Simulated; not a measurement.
# Formation energy and levels of the self-interstitial Sr_i (6-fold void) in SrAl2S4 (Cccm), part 2 of 2

Aim: at which Fermi levels does Sr_i (6-fold void) in SrAl2S4 (Cccm) change its charge? The model is a cell of 56 host atoms with 1 Sr put in.

Place-levels on PBEsol runs: charge-transition levels and formation energies with image-charge correction and potential alignment at the atomic sites.

So far. Step 3 (Placing the levels, PBEsol): Under PBEsol the gap is 3.80 eV, (+2/+1) 2.71, (+1/0) 3.61, (0/−1) 3.83 (outside the gap) (with band filling) eV.

## (4) Effect of the sampling

The relaxations' own energies give the levels at their sampling, for comparison.

Contents of levels.relax_mesh.yaml:

```yaml
host:
  run: host.relax.run
  levels_from: { run: edges.relax.run }
states: [qm1_M1.relax.run, q0.relax.run, qp1_M1.relax.run, qp2.relax.run, q0_M2.relax.run]
chemical_potentials:
  Sr:
    energy: -3492.215259
    dataset: "<sha256 of the dataset>"
```

Launch:

```bash
$ dft place-levels levels.relax_mesh.yaml -- --threads 4 --pin off --max-ram 7536MiB
```

Numbers of over 12 decimals in the logs are rounded to 6 here.

The log of the run:

```text
(+2/+1) 2.650 eV above the valence edge, 1.151 eV under the conduction edge
(+1/0) 3.484 eV above the valence edge, 0.316 eV under the conduction edge
[...]
formation energy of charge +2: -5.213 eV with the Fermi level at the valence edge
formation energy of charge +1: -2.564 eV with the Fermi level at the valence edge
formation energy of charge 0: +0.921 eV with the Fermi level at the valence edge
formation energy of charge -1: +4.787 eV with the Fermi level at the valence edge
  edges by pbesol of host.levels_from (edges.relax.run), its mesh sampled to repeats of 31.24 Å (the valence edge +0.116 eV and the conduction edge -0.173 eV from those of the host's own run), gap 3.800 eV; the host is sampled to repeats of 11.94 Å
[... the lines on each state left out ...]
```

Wall time 0.14 s (4 threads of Intel Xeon 6975P-C (Granite Rapids), shared host).

Levels between neighbouring charges, in eV above the valence top:

|  | gap (eV) | (+2/+1) | (+1/0) | (0/−1) |
| --- | --- | --- | --- | --- |
| one point at (¼, ¼, ¼) | 3.80 | 2.65 | 3.48 | 3.87 |
| a 2×2×2 shifted mesh | 3.80 | 2.71 | 3.61 | 3.83 |

Going from one point at (¼, ¼, ¼) to a 2×2×2 shifted mesh moves the levels that carry no band-filling term by up to 0.12 eV and formation energies against the elements by up to 0.19 eV; band-filling terms, which differ between samplings, are in these energies.

## (5) Placing the levels, LDA

LDA on the same structure is run to see how far the result rests on the functional, though not on the errors that semilocal functionals share; the sampling changes too, to one point at (¼, ¼, ¼), so differences hold both changes.

Contents of qm1_M1.lda/input.yaml:

```yaml
crystal:
  checkpoint: "../qm1_M1.relax.run"
  host: checkpoint
total_charge: -1
basis:
  ecutwfc: 420
  xc_grid: 2
hamiltonian:
  xc: lda
kpoints:
  mp_grid: { grid: [1, 1, 1], shift: [0.25, 0.25, 0.25] }
magnetization:
  spin_polarized: true
  initial_magnetization: 1
  spin_locking: { lock_magnetization: hard }
scf:
  occupations: { method: fermi_dirac, width: 0.01 }
  max_iter: 100
output:
  forces: true
  eigenvalues: true
  charged_corrections:
    epsilon: [5.15, 4.65, 4.64]
    static_epsilon: [9.32, 8.46, 7.92]
    defect_position: [0.356364, 0.370336, 0.129664]
checkpoint:
  write: "../qm1_M1.lda.run"
  compress: false
  write_wavefunctions: false
  write_every: 100000
```

The job ended after 25 s (4 threads; peak memory 3 GiB; 94 s of CPU time).

Contents of levels.lda.yaml:

```yaml
host:
  run: host.lda.run
  levels_from: { run: edges.lda.run }
states: [qm1_M1.lda.run, q0.lda.run, qp1_M1.lda.run, qp2.lda.run, q0_M2.lda.run]
geometry_from:
  qm1_M1.lda.run: qm1_M1.relax.run
  q0.lda.run: q0.relax.run
  qp1_M1.lda.run: qp1_M1.relax.run
  qp2.lda.run: qp2.relax.run
  q0_M2.lda.run: q0_M2.relax.run
  host.lda.run: host.relax.run
chemical_potentials:
  Sr:
    energy: -3444.31891
    dataset: "<sha256 of the dataset>"
```

Launch:

```bash
$ dft place-levels levels.lda.yaml -- --threads 4 --pin off --max-ram 7536MiB
```

The log of the run:

```text
(+2/+1) 2.623 eV above the valence edge, 1.049 eV under the conduction edge
(+1/0) 3.365 eV above the valence edge, 0.306 eV under the conduction edge
[...]
formation energy of charge +2: -5.465 eV with the Fermi level at the valence edge
formation energy of charge +1: -2.842 eV with the Fermi level at the valence edge
formation energy of charge 0: +0.523 eV with the Fermi level at the valence edge
formation energy of charge -1: +4.227 eV with the Fermi level at the valence edge
  edges by lda of host.levels_from (edges.lda.run), its mesh sampled to repeats of 31.24 Å (the valence edge +0.118 eV and the conduction edge -0.170 eV from those of the host's own run), gap 3.672 eV; the host is sampled to repeats of 11.94 Å
[... the lines on each state left out ...]
```

It took 0.23 s on 4 threads.

Under LDA the gap is 3.67 eV, (+2/+1) 2.62, (+1/0) 3.37, (0/−1) 3.70 (outside the gap) (with band filling) eV.

## (6) The ladder

Levels between neighbouring charges, in eV above each run's own valence top:

|  | gap (eV) | (+2/+1) | (+1/0) | (0/−1) | CPU time a state at this stage (restarts are quicker than cold starts) |
| --- | --- | --- | --- | --- | --- |
| PBEsol, 2×2×2 shifted mesh | 3.80 | 2.71 | 3.61 | 3.83 | 5.2 min |
| LDA on PBEsol structures, (¼, ¼, ¼) | 3.67 | 2.62 | 3.37 | 3.70 | 69 s |

## (7) Outcome

| Quantity | Value |
| --- | --- |
| gap of the host | 3.80 eV (PBEsol) |
| level (plus 2/plus 1) | 2.71 eV above the valence top |
| level (plus 1/0) | 3.61 eV above the valence top |
| level (0/minus 1) | 3.83 eV above the valence top, past the conduction bottom (4.06 eV above the valence top without the band-filling term) |
| lowest of the charges placed, just above the valence top (0.02 eV) | +2 |
| lowest of the charges placed, just below the conduction bottom (0.02 eV) | 0 |
| lowest formation energy at mid-gap of the charges run, elemental references | -1.41 eV |

What this shows: Of the charges placed (−1, 0, +1 and +2), the lowest changes at 2.71 eV (+2/+1) and 3.61 eV (+1/0) above the valence top, in a gap of 3.80 eV. (+1/0) lies nearer to a band edge than the share of the finite-size correction in it (0.51 eV), and that correction holds for a localised charge alone. Charges above +2 were not placed, so these runs say nothing of levels that involve them. States placed: +2 at 0 μB; +1 at 1 μB; 0 at 0 μB and 2 μB; −1 at 1 μB. Other spin states or structures, where not listed, weren't placed. The program finds carriers beyond a band edge of the host and adds a band-filling term at charge −1 (-0.23 eV); steps to such a charge show no bound level, and a defect level inside a band would be read the same way. Going from one point at (¼, ¼, ¼) to a 2×2×2 shifted mesh moves the levels that carry no band-filling term by up to 0.12 eV and formation energies against the elements by up to 0.19 eV; band-filling terms, which differ between samplings, are in these energies. Keep in mind: PBEsol makes the gap too small and tends to spread out bound carriers; force components of up to 0.10 eV/Å remain in a run at the final settings.

[Logs are printed without paths, hosts, clocks, repeated set-up lines and the standing remarks that a program may print on its own settings, such as how far it seeks lower states.]

[Hosts, paths, dates, database ids (printed as entryN), source tags and the programs' standing remarks are cut or masked in the printed files.]

[Where a table of states has a column of steps, it counts the stored structures, which are thinned; the runs took as many ionic steps or more.]

[A defect's name tells the site on which it was built; relaxed atoms can leave that site.]

[For some hosts the program warned that the k-mesh of the response run may be too coarse for force constants and the static dielectric constant; such warnings are not shown here.]
